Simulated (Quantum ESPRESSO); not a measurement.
# Li2O (Fm-3m): from the cell to the phonon bands

Wanted: phonon bands, density of states and zone-centre response of Li2O (Fm-3m).

Calculated with Quantum ESPRESSO 7.5; DFT PBE, scalar-relativistic, plane waves, PseudoDojo norm-conserving pseudopotentials.

Experimental background.

“Metastable Cation-Disordered Niobium Tungsten Oxides as Li-ion Battery Anode Materials” (2023, arxiv:2306.08735) reports for Li2O, antifluorite, by Raman spectroscopy (reference compound, spectrum in the supplementary information): Raman mode (T2g) about 520 cm⁻¹ [reference compound quoted in passing for comparison; spectrum shown only in the …].

This is a report of a sequence of runs, with most program output left out.

### 1. The starting structure

The structure is cubic, space group Fm-3m (No. 225). The conventional cell has a = 4.610 Å, b = 4.610 Å, c = 4.610 Å, α = 90.00°, β = 90.00°, γ = 90.00°. Nearest to Li lie 4 O at 2.00 Å. O has 8 Li at 2.00 Å nearest. Farther neighbours and most contacts between anions are not listed.

Structure file:

```cif
data_structure
_symmetry_space_group_name_H-M 'Fm-3m'
_symmetry_Int_Tables_number 225
_cell_length_a 4.6100
_cell_length_b 4.6100
_cell_length_c 4.6100
_cell_angle_alpha 90.000
_cell_angle_beta 90.000
_cell_angle_gamma 90.000
_cell_volume 97.97
loop_
_atom_site_label
_atom_site_type_symbol
_atom_site_symmetry_multiplicity
_atom_site_Wyckoff_symbol
_atom_site_fract_x
_atom_site_fract_y
_atom_site_fract_z
_atom_site_occupancy
Li1 Li 8 c 0.75000 0.25000 0.75000 1
O1 O 4 a 0.00000 0.00000 0.00000 1
```

### 2. A first look

Before anything dear is run, a loose run with smearing shows whether this is a metal and how far the cell is from rest.

Contents of probe.in:

```
 &control
    calculation='scf',
    prefix='x',
    outdir='./tmp',
    pseudo_dir='./pseudo',
    tprnfor=.true.,
    tstress=.true.,
    verbosity='high',
 /
 &system
    ibrav=0,
    nat=3,
    ntyp=2,
    ecutwfc=92.0,
    occupations='smearing',
    smearing='gaussian',
    degauss=0.01,
 /
 &electrons
    conv_thr=1.0d-07,
    mixing_beta=0.7,
    electron_maxstep=100,
 /
ATOMIC_SPECIES
 Li      6.9400  Li.upf
 O      15.9990  O.upf
CELL_PARAMETERS angstrom
    -2.305000000    0.000000000    2.305000000
     0.000000000    2.305000000    2.305000000
    -2.305000000    2.305000000    0.000000000
ATOMIC_POSITIONS crystal
 Li     0.750000000   0.750000000   0.750000000
 Li     0.250000000   0.250000000   0.250000000
 O      0.000000000   0.000000000   0.000000000
K_POINTS automatic
 6 6 6 0 0 0
```

Launch:

```
$ OMP_NUM_THREADS=1 mpirun -n 4 pw.x -nk 4 -in probe.in > probe.out
```

Wall time 2.3 s (4 MPI ranks of Arm Neoverse V1, shared host).

Numbers from this step:

- volume per atom: 8.164 Å³
- pressure: 0.587 GPa
- gap on the k-mesh: 5.018 eV

A gap of 5.0 eV opens on this mesh, so the crystal is taken as an insulator; the start stands at 0.59 GPa.

### 3. Relaxation

The relaxation runs at a cutoff a fifth above that of the response, since stress converges more slowly with the basis than frequencies do. Forces and stress are brought to rest with tight thresholds.

Contents of relax.in:

```
 &control
    calculation='vc-relax',
    prefix='x',
    outdir='./tmp',
    pseudo_dir='./pseudo',
    tprnfor=.true.,
    tstress=.true.,
    forc_conv_thr=2.0d-05,
    etot_conv_thr=1.0d-07,
    nstep=40,
 /
 &system
    ibrav=0,
    nat=3,
    ntyp=2,
    ecutwfc=110,
    occupations='fixed',
    nbnd=8,
 /
 &electrons
    conv_thr=1.0d-11,
    mixing_beta=0.7,
    electron_maxstep=100,
 /
 &ions
 /
 &cell
    press_conv_thr=0.2,
 /
ATOMIC_SPECIES
 Li      6.9400  Li.upf
 O      15.9990  O.upf
CELL_PARAMETERS angstrom
    -2.305000000    0.000000000    2.305000000
     0.000000000    2.305000000    2.305000000
    -2.305000000    2.305000000    0.000000000
ATOMIC_POSITIONS crystal
 Li     0.750000000   0.750000000   0.750000000
 Li     0.250000000   0.250000000   0.250000000
 O      0.000000000   0.000000000   0.000000000
K_POINTS automatic
 8 8 8 0 0 0
```

Launch:

```
$ OMP_NUM_THREADS=1 mpirun -n 4 pw.x -nk 4 -in relax.in > relax.out
```

The job ended after 24 s (4 MPI ranks; 97 s of CPU time).

Relaxation path:

| step | energy less that of the first step (eV) | largest force (eV/Å) | pressure (GPa) | volume (Å³) |
| --- | --- | --- | --- | --- |
| 1 | 0.0000 | 0.0000 | 0.66 | 24.49 |
| 2 | -0.0003 | 0.0000 | 0.38 | 24.58 |
| 3 | -0.0004 | 0.0000 | 0.09 | 24.67 |
| 4 | -0.0004 | 0.0000 | 0.00 | 24.69 |
| 5 | -0.0004 | 0.0000 | 0.00 | 24.69 |
| 6 | -0.0004 | 0.0000 | 0.00 | 24.69 |

| conventional cell, symmetrised | before | after | change |
| --- | --- | --- | --- |
| a (Å) | 4.610 | 4.622 | +0.3 % |
| b (Å) | 4.610 | 4.622 | +0.3 % |
| c (Å) | 4.610 | 4.622 | +0.3 % |
| volume (Å³/atom) | 8.16 | 8.23 | +0.8 % |

Final coordinates:

```
Li O
1.0
    -2.31123    0.00000    2.31123
     0.00000    2.31123    2.31123
    -2.31123    2.31123    0.00000
Li O
2 1
Direct
  0.75000 0.75000 0.75000
  0.25000 0.25000 0.25000
  0.00000 0.00000 0.00000
```

The last row of the table of steps is pw.x's closing run on a basis chosen anew for the final cell, so its energy can jump.

This step gave:

```
volume per atom   : 8.231 Å³
pressure          : 0 GPa
gap on the k-mesh : 5.002 eV
```

The volume changes by +0.8 % from the cell with which this run began.

### 4. Ground state

Perturbation theory inherits every error of the wavefunctions, so the threshold is set near the limit of the arithmetic. With a gap, occupations are fixed, which also allows the response to an electric field.

Contents of scf.in:

```
 &control
    calculation='scf',
    prefix='x',
    outdir='./tmp',
    pseudo_dir='./pseudo',
    tprnfor=.true.,
    tstress=.true.,
 /
 &system
    ibrav=0,
    nat=3,
    ntyp=2,
    ecutwfc=92.0,
    occupations='fixed',
    nbnd=8,
 /
 &electrons
    conv_thr=1.0d-12,
    mixing_beta=0.7,
    electron_maxstep=100,
 /
ATOMIC_SPECIES
 Li      6.9400  Li.upf
 O      15.9990  O.upf
CELL_PARAMETERS angstrom
    -2.311232852    0.000000000    2.311232852
     0.000000000    2.311232852    2.311232852
    -2.311232852    2.311232852    0.000000000
ATOMIC_POSITIONS crystal
 Li     0.750000000   0.750000000   0.750000000
 Li     0.250000000   0.250000000   0.250000000
 O      0.000000000   0.000000000   0.000000000
K_POINTS automatic
 8 8 8 0 0 0
```

Launch:

```
$ OMP_NUM_THREADS=1 mpirun -n 4 pw.x -nk 4 -in scf.in > scf.out
```

Run time: 4.6 s. Hardware: 4 MPI ranks; 18 s of CPU time.

This step gave:

```
pressure : -0.005 GPa
```

The cell stands at -0.005 GPa, close enough for phonons.

### 5. Phonons on a q mesh

Linear response treats each wavevector in the unit cell, with no supercell; the 4×4×4 mesh fixes the range of the force constants to be had.

Contents of ph.in:

```
phonons
 &inputph
    prefix='x',
    outdir='./tmp',
    fildyn='x.dyn',
    tr2_ph=1.0d-18,
    epsil=.true.,
    ldisp=.true.,
    nq1=4,
    nq2=4,
    nq3=4,
 /
```

Launch:

```
$ OMP_NUM_THREADS=1 mpirun -n 4 ph.x -nk 4 -in ph.in > ph.out
```

Wall time 30 min (4 MPI ranks); 2 h of CPU time.

Numbers from this step:

```yaml
miss_of_the_charge_sum_rule: 2.60e-4 e
largest_acoustic_frequency_at_the_zone_centre_before_the_sum_rule: 3.48 cm⁻¹
highest_optical_zone_centre_mode_no_lo_to_term: 521.6 cm⁻¹
lowest_optical_zone_centre_mode: 425.8 cm⁻¹
mean_high_frequency_dielectric_constant: 2.903
largest_born_charge_in_size_third_of_the_trace: 1.812 e
lowest_mode_on_the_q_mesh_acoustic_ones_at_the_zone_centre_apart: 173.9 cm⁻¹
```

Frequencies (cm⁻¹) at each irreducible wavevector; negative means imaginary. Frequencies by wavevector:

| q (fractions) | star | mode 1 | mode 2 | mode 3 | mode 4 | mode 5 | mode 6 | mode 7 | mode 8 | mode 9 |
| --- | --- | --- | --- | --- | --- | --- | --- | --- | --- | --- |
| 0 0 0 | 1 | 3.48 | 3.48 | 3.48 | 425.8 | 425.8 | 425.8 | 521.6 | 521.6 | 521.6 |
| 0 0 0.25 | 8 | 184.3 | 184.3 | 258.7 | 428.1 | 428.1 | 499.5 | 499.5 | 522 | 655.4 |
| 0 0 -0.5 | 4 | 275.7 | 275.7 | 396.6 | 442.4 | 442.4 | 456.1 | 456.1 | 557.2 | 559.1 |
| 0 0.25 0.25 | 6 | 173.9 | 173.9 | 327.7 | 400 | 400 | 400.8 | 549.7 | 549.7 | 702.8 |
| 0 0.25 -0.5 | 24 | 276.6 | 295 | 315.1 | 371.9 | 377.7 | 444.7 | 539 | 565.9 | 661.3 |
| 0 0.25 -0.25 | 12 | 221.6 | 285.6 | 370.6 | 399.9 | 409.6 | 444.9 | 480.7 | 582.3 | 630.5 |
| 0 -0.5 -0.5 | 3 | 217.9 | 263 | 263 | 358.1 | 358.1 | 462.1 | 576.1 | 576.1 | 716.2 |
| 0.25 -0.5 -0.25 | 6 | 235.8 | 247 | 364.2 | 411.8 | 411.8 | 453 | 453 | 627.8 | 649.7 |

Born charge (rows field, columns displacement), before the sum rule (e), principal values of the symmetric part by kind of site:

| atom | atoms with these values | low | middle | high | mean |
| --- | --- | --- | --- | --- | --- |
| Li1 | 2 | 0.91 | 0.91 | 0.91 | 0.91 |
| O3 | 1 | -1.81 | -1.81 | -1.81 | -1.81 |

In full for Li1:

```
0.91 0.00 0.00
0.00 0.91 0.00
0.00 0.00 0.91
```

High-frequency dielectric tensor:

```
2.90 0.00 0.00
0.00 2.90 0.00
0.00 0.00 2.90
```

The acoustic modes at Γ come out as far as 3.5 cm⁻¹ from zero, where they should vanish, a small numerical error; the Born charges miss their sum rule by 2.6e-4 e, which is good.

### 6. Force constants in real space

The dynamical matrices of the mesh are Fourier-transformed to force constants in real space, after the long-range dipole part is taken out.

Contents of q2r.in:

```
 &input
    fildyn='x.dyn',
    zasr='simple',
    flfrc='x.fc',
 /
```

Launch:

```
$ q2r.x < q2r.in > q2r.out
```

The job ended after 0.5 s (1 thread).

### 7. Interpolated phonon bands

From the force constants any wavevector is cheap; points of the mesh come back as solved, but for the sum rule and, in polar crystals, the LO-TO term at Γ; the rest is interpolation.

Contents of matdyn.in:

```
 &input
    asr='simple',
    flfrc='x.fc',
    flfrq='x.freq',
    flvec='x.modes',
    q_in_band_form=.true.,
    q_in_cryst_coord=.true.,
 /
8
  0.0000000   0.0000000   0.0000000  12  ! GAMMA
  0.0000000   0.5000000   0.5000000  12  ! X
  0.0000000   0.6250000   0.3750000   1  ! U
 -0.3750000   0.3750000  -0.0000000  12  ! K
  0.0000000   0.0000000   0.0000000  12  ! GAMMA
  0.0000000   0.5000000  -0.0000000  12  ! L
 -0.2500000   0.5000000   0.2500000  12  ! W
  0.0000000   0.5000000   0.5000000   1  ! X
```

Launch:

```
$ matdyn.x -in matdyn.in > matdyn.out
```

It took 0.51 s on 1 thread.

Read from the output:

```
lowest frequency on the path : 0 cm⁻¹
```

Matdyn.x, sum rule simple. Phonon branches along the path, in cm⁻¹:

| point | branch 1 | branch 2 | branch 3 | branch 4 | branch 5 | branch 6 | branch 7 | branch 8 | branch 9 |
| --- | --- | --- | --- | --- | --- | --- | --- | --- | --- |
| Γ | 0 | 0 | 0 | 426 | 426 | 522 | 522 | 522 | 696 |
| halfway | 174 | 174 | 328 | 400 | 400 | 401 | 550 | 550 | 703 |
| X | 218 | 263 | 263 | 358 | 358 | 462 | 576 | 576 | 716 |
| halfway | 222 | 277 | 283 | 353 | 372 | 456 | 568 | 576 | 704 |
| U | 230 | 313 | 329 | 340 | 398 | 441 | 547 | 576 | 673 |
| jump to K | 230 | 313 | 329 | 340 | 398 | 441 | 547 | 576 | 673 |
| halfway | 185 | 235 | 307 | 402 | 454 | 455 | 482 | 560 | 652 |
| Γ | 0 | 0 | 0 | 426 | 426 | 522 | 522 | 522 | 696 |
| halfway | 184 | 184 | 259 | 428 | 428 | 500 | 500 | 522 | 655 |
| L | 276 | 276 | 396 | 442 | 442 | 456 | 456 | 557 | 559 |
| halfway | 289 | 298 | 334 | 373 | 422 | 458 | 482 | 593 | 621 |
| W | 236 | 247 | 364 | 412 | 412 | 453 | 453 | 628 | 650 |
| halfway | 225 | 257 | 328 | 361 | 375 | 450 | 543 | 592 | 693 |
| X | 218 | 263 | 263 | 358 | 358 | 462 | 576 | 576 | 716 |

All branches are real along the path.

### 8. Sums over the zone

Sums over the zone need many more wavevectors than were solved, so the interpolation is sampled on a dense mesh.

Contents of matdyn.in:

```
 &input
    asr='simple',
    flfrc='x.fc',
    dos=.true.,
    fldos='x.dos',
    nk1=17,
    nk2=17,
    nk3=17,
    deltaE=1.0,
 /
```

Launch:

```
$ matdyn.x -in matdyn.in > matdyn.out
```

Run time: 19 s. Hardware: 1 thread.

Numbers from this step:

```
share of modes beyond 3i cm⁻¹ on the dense interpolated mesh : 0
zero-point energy per atom                                   : 78.4 meV
heat capacity at 300 K                                       : 17.79 J/(mol atoms K)
vibrational entropy at 300 K                                 : 12.97 J/(mol atoms K)
```

The phonon density of states has structure finer than the step of the table below, so its rows give means over 20 cm⁻¹, whole bins alone (the curve runs from 0 to 716 cm⁻¹). Peaks (cm⁻¹: height): total 244.0: 0.0253, 340.0: 0.0207, 404.0: 0.0396, 444.0: 0.0391, 484.0: 0.0183, 576.0: 0.0212, 648.0: 0.0134; Li 244.0: 0.0199, 260.0: 0.0177, 408.0: 0.0181, 460.0: 0.0223, 484.0: 0.0166, 576.0: 0.0202, 648.0: 0.0115; O 280.0: 0.0102, 384.0: 0.0223, 404.0: 0.0223, 444.0: 0.0233.

Tetrahedra. Phonon density of states against wavenumber; means over each step; values in 1/cm⁻¹/cell:

| wavenumber (cm⁻¹) | total | Li | O |
| --- | --- | --- | --- |
| 20 | 1.5e-5 | 6.5e-6 | 6.5e-6 |
| 40 | 1.0e-4 | 4.8e-5 | 5.5e-5 |
| 60 | 3.1e-4 | 1.4e-4 | 1.6e-4 |
| 80 | 6.4e-4 | 3.0e-4 | 3.4e-4 |
| 100 | 0.00101 | 4.7e-4 | 5.3e-4 |
| 120 | 0.00155 | 7.3e-4 | 8.2e-4 |
| 140 | 0.00219 | 0.00105 | 0.00114 |
| 160 | 0.00310 | 0.00152 | 0.00158 |
| 180 | 0.00425 | 0.00214 | 0.00212 |
| 200 | 0.00588 | 0.00308 | 0.00280 |
| 220 | 0.00970 | 0.00599 | 0.00371 |
| 240 | 0.0216 | 0.0166 | 0.00501 |
| 260 | 0.0217 | 0.0155 | 0.00623 |
| 280 | 0.0206 | 0.0118 | 0.00877 |
| 300 | 0.0178 | 0.00932 | 0.00851 |
| 320 | 0.00987 | 0.00560 | 0.00427 |
| 340 | 0.0181 | 0.00875 | 0.00931 |
| 360 | 0.0175 | 0.00684 | 0.0107 |
| 380 | 0.0318 | 0.0117 | 0.0200 |
| 400 | 0.0351 | 0.0151 | 0.0200 |
| 420 | 0.0241 | 0.0139 | 0.0102 |
| 440 | 0.0299 | 0.0142 | 0.0157 |
| 460 | 0.0198 | 0.0142 | 0.00558 |
| 480 | 0.0137 | 0.0126 | 0.00113 |
| 500 | 0.0144 | 0.0138 | 6.4e-4 |
| 520 | 0.0140 | 0.0139 | 1.6e-4 |
| 540 | 0.0160 | 0.0158 | 2.6e-4 |
| 560 | 0.0169 | 0.0162 | 7.3e-4 |
| 580 | 0.0190 | 0.0180 | 0.00102 |
| 600 | 0.0105 | 0.00985 | 6.8e-4 |
| 620 | 0.00792 | 0.00698 | 9.4e-4 |
| 640 | 0.0121 | 0.0104 | 0.00174 |
| 660 | 0.0117 | 0.00975 | 0.00199 |
| 680 | 0.0102 | 0.00803 | 0.00216 |
| 700 | 0.00612 | 0.00519 | 9.4e-4 |

Harmonic thermodynamic functions per atom, summed over the density of states scaled to three modes an atom; melting is ignored. Thermodynamic functions:

| T (K) | F_vib (meV/atom) | S (J/mol-atom/K) | C_V (J/mol-atom/K) |
| --- | --- | --- | --- |
| 0 | 78.4 | 0 | 0 |
| 50 | 78.39 | 0.12 | 0.444 |
| 100 | 78.09 | 1.282 | 3.791 |
| 200 | 74.13 | 6.755 | 12.61 |
| 300 | 63.88 | 12.97 | 17.79 |
| 400 | 47.51 | 18.49 | 20.45 |
| 500 | 25.83 | 23.22 | 21.9 |
| 600 | -0.4 | 27.3 | 22.76 |
| 700 | -30.58 | 30.85 | 23.31 |
| 800 | -64.21 | 33.99 | 23.68 |
| 900 | -100.9 | 36.79 | 23.93 |
| 1000 | -140.4 | 39.33 | 24.12 |

At 300 K the heat capacity has reached 71 % of the Dulong-Petit value.

### 9. Zone-centre analysis

A rigid shift of the crystal must cost nothing, but grids and finite bases break this; the acoustic sum rule is imposed before the matrix is diagonalised again. With Born charges the intensities follow, and the static dielectric tensor.

Contents of dynmat.in:

```
 &input
    fildyn='x.dyn1',
    asr='simple',
    fileig='dynmat.eig',
    lperm=.true.,
 /
```

Launch:

```
$ dynmat.x -in dynmat.in > dynmat.out
```

The job ended after 0.45 s (1 thread).

Numbers from this step:

- highest optical zone-centre mode (no LO-TO term): 521.8 cm⁻¹
- mean static dielectric constant: 7.760

Unit eigenvectors of the mass-weighted matrix after the sum rule; no LO-TO term. The modes at Γ (shares of kinetic energy by element, %):

| mode | frequency (cm⁻¹) | symmetry | Li % | O % |
| --- | --- | --- | --- | --- |
| 1 | 0.0 | acoustic | 46 | 54 |
| 2 | 0.0 | acoustic | 46 | 54 |
| 3 | 0.0 | acoustic | 46 | 54 |
| 4 | 425.8 | T1u | 54 | 46 |
| 5 | 425.8 | T1u | 54 | 46 |
| 6 | 425.8 | T1u | 54 | 46 |
| 7 | 521.8 | T2g | 100 | 0 |
| 8 | 521.8 | T2g | 100 | 0 |
| 9 | 521.8 | T2g | 100 | 0 |

Displacements in mode 5 (425.8 cm⁻¹), the largest set to 1:
```
Li1 -0.21 -0.13 -1.00
Li2 -0.21 -0.13 -1.00
O3   0.18  0.11  0.87
```

Displacements in mode 7 (521.8 cm⁻¹), the largest set to 1:
```
Li1  0.00  0.00  1.00
Li2  0.00  0.00 -1.00
O3   0.00  0.00  0.00
```

Degenerate modes summed, no LO-TO term. Lines of the infrared spectrum (strongest = 100):

| position (cm⁻¹) | lines merged | label | IR intensity, relative |
| --- | --- | --- | --- |
| 426 | 3 | T1u | 100 |
| 522 | 3 | T2g | 0.0 |

Static dielectric tensor (ions relaxed, fixed cell):

```
7.76 0.00 0.00
0.00 7.76 0.00
0.00 0.00 7.76
```

The rule moves no optical mode by more than 0.2 cm⁻¹.

### 10. Check by a frozen phonon

The atoms are moved along one mode, by 0.015 Å at most in any Cartesian component, and the restoring forces give its frequency without the response code: a check of the response kernel of this functional.

Contents of frozen.in:

```
 &control
    calculation='scf',
    prefix='x',
    outdir='./tmp',
    pseudo_dir='./pseudo',
    tprnfor=.true.,
 /
 &system
    ibrav=0,
    nat=3,
    ntyp=2,
    ecutwfc=92.0,
    occupations='fixed',
    nbnd=8,
 /
 &electrons
    conv_thr=1.0d-11,
    mixing_beta=0.7,
    electron_maxstep=100,
 /
ATOMIC_SPECIES
 Li      6.9400  Li.upf
 O      15.9990  O.upf
CELL_PARAMETERS angstrom
    -2.311232852    0.000000000    2.311232852
     0.000000000    2.311232852    2.311232852
    -2.311232852    2.311232852    0.000000000
ATOMIC_POSITIONS crystal
 Li     0.746754979   0.753245021   0.753245021
 Li     0.253245021   0.246754979   0.246754979
 O      0.000000000   0.000000000   0.000000000
K_POINTS automatic
 8 8 8 0 0 0
```

Launch:

```
$ OMP_NUM_THREADS=1 mpirun -n 4 pw.x -nk 4 -in frozen.in > frozen.out
```

Wall time 9 s (4 MPI ranks).

Numbers from this step:

```
gap on the k-mesh              : 4.974 eV
frequency from the forces      : 521.9 cm⁻¹
frequency from linear response : 521.8 cm⁻¹
```

The forces give 521.9 cm⁻¹ against 521.8 cm⁻¹ from linear response after the sum rule.

### 11. Check by a frozen phonon

Edit frozen.in of step 10 so:

```diff
@@ -28,5 +28,5 @@
 ATOMIC_POSITIONS crystal
- Li     0.746754979   0.753245021   0.753245021
- Li     0.253245021   0.246754979   0.246754979
- O      0.000000000   0.000000000   0.000000000
+ Li     0.754170342   0.746843287   0.746666670
+ Li     0.254170342   0.246843287   0.246666670
+ O     -0.003617820   0.002738653   0.002892065
 K_POINTS automatic
```

Wall time 26 s (4 MPI ranks).

Numbers from this step:

| Quantity | Value |
| --- | --- |
| gap on the k-mesh | 5.000 eV |
| frequency from the forces | 425.8 cm⁻¹ |
| frequency from linear response | 425.8 cm⁻¹ |

The forces give 425.8 cm⁻¹ against 425.8 cm⁻¹ from linear response after the sum rule.

### 12. Sum rules set otherwise: a sum rule for molecules or wires on a crystal

This rule also removes rotations, which suits molecules and not a crystal; it is tried to see the harm.

Contents of dynmat.in:

```
 &input
    fildyn='x.dyn1',
    asr='zero-dim',
    fileig='dynmat.eig',
    lperm=.true.,
 /
```

Launch:

```
$ dynmat.x -in dynmat.in > dynmat.out
```

The job ended after 0.45 s (1 thread).

The program raised no error, yet the settings are not those of a careful run.

The fault: a sum rule for molecules or wires on a crystal; 2 optical modes are projected out to zero frequency, as if they were rotations, and the static dielectric tensor is spoilt.

For a crystal the rule has to be 'simple' or 'crystal'.

Zone-centre frequencies as printed; negative means imaginary. Modes:

| mode | frequency (cm⁻¹) |
| --- | --- |
| 1 | 0 |
| 2 | 0 |
| 3 | 0 |
| 4 | 0 |
| 5 | 0 |
| 6 | 425.9 |
| 7 | 484.8 |
| 8 | 484.8 |
| 9 | 521.6 |

### 13. Sum rules set otherwise (asr crystal)

The rule can be imposed in more than one way; the choices should agree where the raw error is small.

Contents of dynmat.in:

```
 &input
    fildyn='x.dyn1',
    asr='crystal',
    fileig='dynmat.eig',
    lperm=.true.,
 /
```

Launch:

```
$ dynmat.x -in dynmat.in > dynmat.out
```

The job ended after 0.45 s (1 thread).

Read from the output:

- highest optical zone-centre mode (no LO-TO term): 521.6 cm⁻¹
- lowest optical zone-centre mode: 425.9 cm⁻¹
- mean static dielectric constant: 7.757

Zone-centre frequencies as printed; negative means imaginary. Modes:

| mode | frequency (cm⁻¹) |
| --- | --- |
| 1 | 0 |
| 2 | 0 |
| 3 | 0 |
| 4 | 425.9 |
| 5 | 425.9 |
| 6 | 425.9 |
| 7 | 521.6 |
| 8 | 521.6 |
| 9 | 521.6 |

Against the first rule no mode moves by more than 0.2 cm⁻¹.

### 14. The LO-TO splitting (1 0 0)

A longitudinal polar mode sets up a macroscopic field that stiffens it; the term hangs on the direction from which q goes to zero.

Contents of dynmat.in:

```
 &input
    fildyn='x.dyn1',
    asr='simple',
    fileig='dynmat.eig',
    q(1)=1.0,
    q(2)=0.0,
    q(3)=0.0,
 /
```

Launch:

```
$ dynmat.x -in dynmat.in > dynmat.out
```

Run time: 0.45 s. Hardware: 1 thread.

This step gave:

```yaml
highest_mode_moved_by_the_lo_to_term: 696.1 cm⁻¹
```

Zone-centre frequencies as printed; negative means imaginary. Modes:

| mode | frequency (cm⁻¹) |
| --- | --- |
| 1 | 0 |
| 2 | 0 |
| 3 | 0 |
| 4 | 425.8 |
| 5 | 425.8 |
| 6 | 521.8 |
| 7 | 521.8 |
| 8 | 521.8 |
| 9 | 696.1 |

The field moves one mode, from 426 to 696 cm⁻¹; the others stay.

(Continued in part 2 of 2.)

[Host names and launcher messages were left out of these logs when they were recorded.]

[Logs are printed without paths, hosts, clocks, repeated set-up lines and the standing remarks that a program may print on its own settings, such as how far it seeks lower states.]

[Hosts, paths, dates, database ids (printed as entryN), source tags and the programs' standing remarks are cut or masked in the printed files.]
